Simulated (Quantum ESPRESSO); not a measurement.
# MgO (Periclase): modes at Γ and the response to a field, part 2 of 2

Aim: the zone-centre modes of MgO (Periclase).

Quantum ESPRESSO 7.5; DFT LDA, scalar-relativistic, plane waves, PseudoDojo norm-conserving pseudopotentials.

So far. Step 2 (A probe with smearing): A gap of 4.7 eV opens on this mesh, so the crystal is taken as an insulator; the start stands at -6.5 GPa. Step 4 (Self-consistent run for the response): The cell stands at -0.008 GPa, close enough for phonons. The relaxed cell has a = 4.160 Å (conventional setting).

The database entry behind the starting cell differs from later determinations by our own check (about 0.1 % long), so it need not match the best structure at ambient conditions.

### 5. Linear response at Γ

At q = 0 one unit cell holds all displacements; symmetry groups them into irreducible representations that are solved one by one. The response to a field gives ε∞ and the Born charges, which polar modes need.

Contents of ph.in:

```
phonons
&INPUTPH
  prefix = 'x'
  outdir = './tmp'
  fildyn = 'g.dyn'
  tr2_ph = 1.0d-18
  epsil  = .true.
/
0.000000000000 0.000000000000 0.000000000000
```

Command:

```bash
> OMP_NUM_THREADS=1 mpirun -n 4 ph.x -nk 4 -in ph.in > ph.out
```

Log:

```text
[banners, grids, parts of the stress and lines that vanish by symmetry left out]
[banner, memory and clock lines left out]
Program PHONON v.7.5

     ./tmp/x.save/

     IMPORTANT: XC functional enforced from input :
     Exchange-correlation= PW
                           (   1   4   0   0   0   0   0)
     Any further DFT definition will be discarded
     Please, verify this is what you really want

     G-vector sticks info

     Reading collected, re-writing distributed wavefunctions in ./tmp/

     Number and degeneracy of irreps per q-point
       N         xq(1)         xq(2)         xq(3)   N irreps
       1   0.000000000   0.000000000   0.000000000       2
        3   3

     Calculation of q =    0.0000000   0.0000000   0.0000000

     phonons

     bravais-lattice index     =            0
     lattice parameter (alat)  =       5.5592  a.u.
     unit-cell volume          =     121.4828 (a.u.)^3
     number of atoms/cell      =            2
     number of atomic types    =            2
     kinetic-energy cut-off    =      92.0000  Ry
     charge density cut-off    =     368.0000  Ry
     convergence threshold     =      1.0E-18
     beta                      =       0.7000
     number of iterations used =            4
     Exchange-correlation= PW
                           (   1   4   0   0   0   0   0)

     celldm(1)=    5.55917  celldm(2)=    0.00000  celldm(3)=    0.00000
     celldm(4)=    0.00000  celldm(5)=    0.00000  celldm(6)=    0.00000

     crystal axes: (cart. coord. in units of alat)
               a(1) = ( -0.7071  0.0000  0.7071 )
               a(2) = (  0.0000  0.7071  0.7071 )
               a(3) = ( -0.7071  0.7071  0.0000 )

     reciprocal axes: (cart. coord. in units 2 pi/alat)
               b(1) = ( -0.7071 -0.7071  0.7071 )
               b(2) = (  0.7071  0.7071  0.7071 )
               b(3) = ( -0.7071  0.7071 -0.7071 )

     Atoms inside the unit cell:

     Cartesian axes

     site n.  atom      mass           positions (alat units)
        1  Mg     24.3050   tau(    1) = (    0.00000    0.00000    0.00000  )
        2  O      15.9990   tau(    2) = (   -0.70711    0.70711    0.70711  )

     Computing dynamical matrix for
                    q = (   0.0000000   0.0000000   0.0000000 )

     49 Sym.Ops. (with q -> -q+G )

     G cutoff =  288.0766  (  14361 G-vectors)     FFT grid: ( 36, 36, 36)
     number of k points=    29
                       cart. coord. in units 2pi/alat
        k(    1) = (   0.0000000   0.0000000   0.0000000), wk =   0.0039062
        k(    2) = (  -0.0883883   0.0883883  -0.0883883), wk =   0.0312500
        k(    3) = (  -0.1767767   0.1767767  -0.1767767), wk =   0.0312500
        [... further k-points left out ...]

     PseudoPot. # 1 for Mg read from file:
     ./pseudo/Mg.upf
     Pseudo is Norm-conserving, Zval = 10.0
     Using radial grid of 1510 points,  4 beta functions with:
                l(1) =   0
                l(2) =   0
                l(3) =   1
                l(4) =   1

     PseudoPot. # 2 for O  read from file:
     ./pseudo/O.upf
     Pseudo is Norm-conserving + core correction, Zval =  6.0
     Using radial grid of  926 points,  5 beta functions with:
                l(1) =   0
                l(2) =   0
                l(3) =   1
                l(4) =   1
                l(5) =   2

     Mode symmetry, O_h (m-3m)  point group:

     Electric field:
     Dielectric constant
     Born effective charges as d Force / d E

     Atomic displacements:
     There are    2 irreducible representations

     Representation     1      3 modes -  To be done

     Representation     2      3 modes -  To be done

     Alpha used in Ewald sum =   2.8000

     Electric Fields Calculation

      iter #   1   av.it.:   6.0
      thresh= 1.000E-02 alpha_mix =  0.700 |ddv_scf|^2 =  1.726E-08

      iter #   2   av.it.:  11.2
      thresh= 1.314E-05 alpha_mix =  0.700 |ddv_scf|^2 =  1.869E-10

      iter #   3   av.it.:  11.4
      thresh= 1.367E-06 alpha_mix =  0.700 |ddv_scf|^2 =  1.302E-11

      iter #   4   av.it.:  11.5
      thresh= 3.609E-07 alpha_mix =  0.700 |ddv_scf|^2 =  1.757E-13

      iter #   5   av.it.:  11.4
      thresh= 4.192E-08 alpha_mix =  0.700 |ddv_scf|^2 =  6.445E-16

      iter #   6   av.it.:  11.5
      thresh= 2.539E-09 alpha_mix =  0.700 |ddv_scf|^2 =  2.339E-18

      iter #   7   av.it.:  11.9
      thresh= 1.529E-10 alpha_mix =  0.700 |ddv_scf|^2 =  4.484E-20

     End of electric fields calculation

          Dielectric constant in cartesian axis

          (       3.171217108       0.000000000      -0.000000000 )
          (       0.000000000       3.171217108      -0.000000000 )
          (       0.000000000       0.000000000       3.171217108 )

          Effective charges (d Force / dE) in cartesian axis without acoustic sum rule applied (asr)

           atom    1  Mg    Mean Z*:        1.97193
      Ex  (        1.97193       -0.00000       -0.00000 )
      Ey  (       -0.00000        1.97193        0.00000 )
      Ez  (       -0.00000        0.00000        1.97193 )
           atom    2  O     Mean Z*:       -1.97153
      Ex  (       -1.97153       -0.00000        0.00000 )
      Ey  (       -0.00000       -1.97153        0.00000 )
      Ez  (        0.00000       -0.00000       -1.97153 )

          Effective charges Sum: Mean:        0.00040
              0.00040       -0.00000       -0.00000
             -0.00000        0.00040        0.00000
             -0.00000        0.00000        0.00040

          Effective charges (d Force / dE) in cartesian axis with asr applied:
           atom    1  Mg    Mean Z*:        1.97173
      E*x (        1.97173        0.00000       -0.00000 )
      E*y (       -0.00000        1.97173        0.00000 )
      E*z (       -0.00000        0.00000        1.97173 )
           atom    2  O     Mean Z*:       -1.97173
      E*x (       -1.97173       -0.00000        0.00000 )
      E*y (        0.00000       -1.97173       -0.00000 )
      E*z (        0.00000       -0.00000       -1.97173 )

     Representation #   1 modes #   1   2   3

     Self-consistent Calculation

      iter #   1   av.it.:   7.0
      thresh= 1.000E-02 alpha_mix =  0.700 |ddv_scf|^2 =  1.123E-06

      iter #   2   av.it.:  11.6
      thresh= 1.060E-04 alpha_mix =  0.700 |ddv_scf|^2 =  5.876E-09

      iter #   3   av.it.:  11.8
      thresh= 7.666E-06 alpha_mix =  0.700 |ddv_scf|^2 =  1.340E-10

      iter #   4   av.it.:  11.7
      thresh= 1.158E-06 alpha_mix =  0.700 |ddv_scf|^2 =  1.066E-12

      iter #   5   av.it.:  11.9
      thresh= 1.033E-07 alpha_mix =  0.700 |ddv_scf|^2 =  8.545E-16

      iter #   6   av.it.:  12.1
      thresh= 2.923E-09 alpha_mix =  0.700 |ddv_scf|^2 =  2.085E-17

      iter #   7   av.it.:  12.3
      thresh= 4.566E-10 alpha_mix =  0.700 |ddv_scf|^2 =  9.008E-20

     End of self-consistent calculation

     Convergence has been achieved

     Representation #   2 modes #   4   5   6

     Self-consistent Calculation

      iter #   1   av.it.:   7.8
      thresh= 1.000E-02 alpha_mix =  0.700 |ddv_scf|^2 =  4.370E-06

      iter #   2   av.it.:  11.6
      thresh= 2.090E-04 alpha_mix =  0.700 |ddv_scf|^2 =  1.823E-08

      iter #   3   av.it.:  12.2
      thresh= 1.350E-05 alpha_mix =  0.700 |ddv_scf|^2 =  8.727E-11

      iter #   4   av.it.:  12.0
      thresh= 9.342E-07 alpha_mix =  0.700 |ddv_scf|^2 =  5.191E-12

      iter #   5   av.it.:  12.0
      thresh= 2.278E-07 alpha_mix =  0.700 |ddv_scf|^2 =  2.972E-14

      iter #   6   av.it.:  11.9
      thresh= 1.724E-08 alpha_mix =  0.700 |ddv_scf|^2 =  4.368E-17

      iter #   7   av.it.:  11.6
      thresh= 6.609E-10 alpha_mix =  0.700 |ddv_scf|^2 =  3.113E-18

      iter #   8   av.it.:  12.1
      thresh= 1.764E-10 alpha_mix =  0.700 |ddv_scf|^2 =  5.622E-21

     End of self-consistent calculation

     Convergence has been achieved

     Number of q in the star =    1
     List of q in the star:
          1   0.000000000   0.000000000   0.000000000

          Dielectric constant in cartesian axis

          (       3.171217108       0.000000000      -0.000000000 )
          (       0.000000000       3.171217108      -0.000000000 )
          (       0.000000000       0.000000000       3.171217108 )

          Effective charges (d Force / dE) in cartesian axis without acoustic sum rule applied (asr)

           atom    1  Mg    Mean Z*:        1.97193
      Ex  (        1.97193       -0.00000       -0.00000 )
      Ey  (       -0.00000        1.97193        0.00000 )
      Ez  (       -0.00000        0.00000        1.97193 )
           atom    2  O     Mean Z*:       -1.97153
      Ex  (       -1.97153       -0.00000        0.00000 )
      Ey  (       -0.00000       -1.97153        0.00000 )
      Ez  (        0.00000       -0.00000       -1.97153 )

          Effective charges Sum: Mean:        0.00040
              0.00040       -0.00000       -0.00000
             -0.00000        0.00040        0.00000
             -0.00000        0.00000        0.00040

          Effective charges (d Force / dE) in cartesian axis with asr applied:
           atom    1  Mg    Mean Z*:        1.97173
      E*x (        1.97173        0.00000       -0.00000 )
      E*y (       -0.00000        1.97173        0.00000 )
      E*z (       -0.00000        0.00000        1.97173 )
           atom    2  O     Mean Z*:       -1.97173
      E*x (       -1.97173       -0.00000        0.00000 )
      E*y (        0.00000       -1.97173       -0.00000 )
      E*z (        0.00000       -0.00000       -1.97173 )

     Diagonalizing the dynamical matrix

     q = (    0.000000000   0.000000000   0.000000000 )

 **************************************************************************
     freq (    1) =       0.093024 [THz] =       3.102937 [cm-1]
     freq (    2) =       0.093024 [THz] =       3.102937 [cm-1]
     freq (    3) =       0.093024 [THz] =       3.102937 [cm-1]
     freq (    4) =      12.263876 [THz] =     409.078868 [cm-1]
     freq (    5) =      12.263876 [THz] =     409.078868 [cm-1]
     freq (    6) =      12.263876 [THz] =     409.078868 [cm-1]
 **************************************************************************

     Mode symmetry, O_h (m-3m)  point group:

     freq (   1-   3) =          3.1  [cm-1]   --> T_1u G_15  G_4- I
     freq (   4-   6) =        409.1  [cm-1]   --> T_1u G_15  G_4- I
```

The job ended after 57 s (4 MPI ranks of Arm Neoverse V1, shared host).

Numbers from this step:

```
miss of the charge sum rule                                       : 4.00e-4 e
largest acoustic frequency at the zone centre before the sum rule : 3.1 cm⁻¹
highest optical zone-centre mode (no LO-TO term)                  : 409.1 cm⁻¹
lowest optical zone-centre mode                                   : 409.1 cm⁻¹
mean high-frequency dielectric constant                           : 3.171
largest Born charge in size (third of the trace)                  : 1.972 e
```

Born charge (rows field, columns displacement), before the sum rule (e), principal values of the symmetric part by kind of site:

```csv
atom,atoms with these values,low,middle,high,mean
Mg1,1,1.97,1.97,1.97,1.97
O2,1,-1.97,-1.97,-1.97,-1.97
```

In full for Mg1:

```
1.97 0.00 0.00
0.00 1.97 0.00
0.00 0.00 1.97
```

High-frequency dielectric tensor:

```
3.17 0.00 0.00
0.00 3.17 0.00
0.00 0.00 3.17
```

The acoustic modes at Γ come out as far as 3.1 cm⁻¹ from zero, where they should vanish, a small numerical error; the Born charges miss their sum rule by 4.0e-4 e, which is good.

### 6. Modes with the sum rule

A rigid shift of the crystal must cost nothing, but grids and finite bases break this; the acoustic sum rule is imposed before the matrix is diagonalised again. With Born charges the intensities follow, and the static dielectric tensor.

Contents of dynmat.in:

```
&INPUT
  fildyn = 'g.dyn'
  asr    = 'simple'
  fileig = 'dynmat.eig'
  lperm  = .true.
/
```

Command:

```bash
> dynmat.x -in dynmat.in > dynmat.out
```

Log:

```text
[banner, memory and clock lines left out]
Program DYNMAT v.7.5

     Reading Dynamical Matrix from file g.dyn
     ...Force constants read
     ...epsilon and Z* read
     A direction for q was not specified:TO-LO splitting will be absent

     Polarizability (A^3 units)
     multiply by 0.580134 for Clausius-Mossotti correction
         3.110367    0.000000    0.000000
         0.000000    3.110367    0.000000
        -0.000000   -0.000000    3.110367

     IR activities are in (D/A)^2/amu units

# mode   [cm-1]    [THz]      IR
    1     -0.00   -0.0000    0.0000
    2     -0.00   -0.0000    0.0000
    3     -0.00   -0.0000    0.0000
    4    409.07   12.2637    9.2966
    5    409.07   12.2637    9.2966
    6    409.07   12.2637    9.2966

Electronic dielectric permittivity tensor (relative, adimensional)
         3.171217    0.000000    0.000000
         0.000000    3.171217    0.000000
        -0.000000   -0.000000    3.171217

 ... with zone-center polar mode contributions
         9.753218    0.000000    0.000000
         0.000000    9.753218    0.000000
         0.000000    0.000000    9.753218
```

Elapsed: 0.45 s, on 1 thread.

This step gave:

| Item | Value |
| --- | --- |
| mean static dielectric constant | 9.753 |

Unit eigenvectors of the mass-weighted matrix after the sum rule; no LO-TO term. The modes at Γ (shares of kinetic energy by element, %):

```csv
mode,frequency (cm⁻¹),symmetry,Mg %,O %
1,0.0,acoustic,60,40
2,0.0,acoustic,60,40
3,0.0,acoustic,60,40
4,409.1,T1u,40,60
5,409.1,T1u,40,60
6,409.1,T1u,40,60
```

Displacements in mode 5 (409.1 cm⁻¹), the largest set to 1:
```
Mg1  0.00  0.00 -0.66
O2   0.00  0.00  1.00
```

Degenerate modes summed, no LO-TO term. Infrared lines, with heights relative to the strongest:

```csv
position (cm⁻¹),lines merged,label,"IR intensity, relative"
409,3,T1u,100
```

Static dielectric tensor (ions relaxed, fixed cell):

```
9.75 0.00 0.00
0.00 9.75 0.00
0.00 0.00 9.75
```

The rule moves no optical mode by more than 0.1 cm⁻¹.

### 7. Modes along a direction of q (1 0 0)

A longitudinal polar mode sets up a macroscopic field that stiffens it; the term hangs on the direction from which q goes to zero.

Contents of dynmat.in:

```
&INPUT
  fildyn = 'g.dyn'
  asr    = 'simple'
  fileig = 'dynmat.eig'
  q(1)   = 1.0
  q(2)   = 0.0
  q(3)   = 0.0
/
```

Command:

```bash
> dynmat.x -in dynmat.in > dynmat.out
```

Log:

```text
[banner, memory and clock lines left out]
Program DYNMAT v.7.5

     Reading Dynamical Matrix from file g.dyn
     ...Force constants read
     ...epsilon and Z* read

     Polarizability (A^3 units)
     multiply by 0.580134 for Clausius-Mossotti correction
         3.110367    0.000000    0.000000
         0.000000    3.110367    0.000000
        -0.000000   -0.000000    3.110367

     IR activities are in (D/A)^2/amu units

# mode   [cm-1]    [THz]      IR
    1     -0.00   -0.0000    0.0000
    2     -0.00   -0.0000    0.0000
    3     -0.00   -0.0000    0.0000
    4    409.07   12.2637    9.2966
    5    409.07   12.2637    9.2966
    6    717.40   21.5071    9.2966
```

It took 0.45 s on 1 thread.

This step gave:

```yaml
highest_mode_moved_by_the_lo_to_term: 717.4 cm⁻¹
```

Zone-centre frequencies as printed; negative means imaginary. Modes:

```csv
mode,frequency (cm⁻¹)
1,0
2,0
3,0
4,409.1
5,409.1
6,717.4
```

The field moves one mode, from 409 to 717 cm⁻¹; the others stay.

### 8. Summary of results

```json
{
  "space group after relaxation": "Fm-3m",
  "volume per atom": "9.00 Å³",
  "gap on the k-mesh": "5.06 eV",
  "highest optical zone-centre mode (no LO-TO term)": "409.1 cm⁻¹",
  "highest mode moved by the LO-TO term": "717.4 cm⁻¹",
  "mean high-frequency dielectric constant": "3.17",
  "largest Born charge in size (third of the trace)": "1.97 e",
  "mean static dielectric constant": "9.75",
  "imaginary optical modes at the zone centre (no q mesh in this session)": "none"
}
```

At the LDA level the optical modes of MgO (Periclase) at the zone centre (no LO-TO term) lie at 409 cm⁻¹. Along the directions run, the highest mode that the macroscopic field moves lies at 717 cm⁻¹. Lattice motion raises the mean dielectric constant from 3.171 to 9.753. The Born charge of O is -1.972 e against a formal charge of -2, close to the ionic value. The Lyddane-Sachs-Teller relation holds: (ωLO/ωTO)² is 3.08 and ε₀/ε∞ is 3.08. These are harmonic frequencies at zero temperature: anharmonic shifts and linewidths and thermal expansion are left out.

Comparison with the measured values:

| quantity | measured | LDA PseudoDojo norm-conserving, Quantum ESPRESSO |
| --- | --- | --- |
| lattice constant a (Å) | 4.212 | 4.160 (-1.2 %) |
| ε∞ (mean of the tensor) | 2.95 | 3.17 (+7.5 %) |
| infrared mode, TO phonon at Gamma (T1u) (cm⁻¹) | 396.5 | 409 (+3.2 %) |

Measured values from pmc:4977526 (2016) and arxiv:0704.2267 (2007).

**Verdict.** The lattice constant a is off by -1.2 %: fair agreement. The ε∞ is off by +7.5 %: fair agreement. The infrared mode is off by +3.2 %: fair agreement. The grades are ours: good and fair within 0.7 and 1.5 % for the lattice constant a, 7 and 18 % for the ε∞ and 3 and 7 % for the infrared mode. Zero-point motion and thermal expansion (measured at up to 295 K) are not in the computed lattice constants and infrared mode.

[Host names and launcher messages were left out of these logs when they were recorded.]

[Logs are printed without paths, hosts, clocks, repeated set-up lines and the standing remarks that a program may print on its own settings, such as how far it seeks lower states.]

[Hosts, paths, dates, database ids (printed as entryN), source tags and the programs' standing remarks are cut or masked in the printed files.]
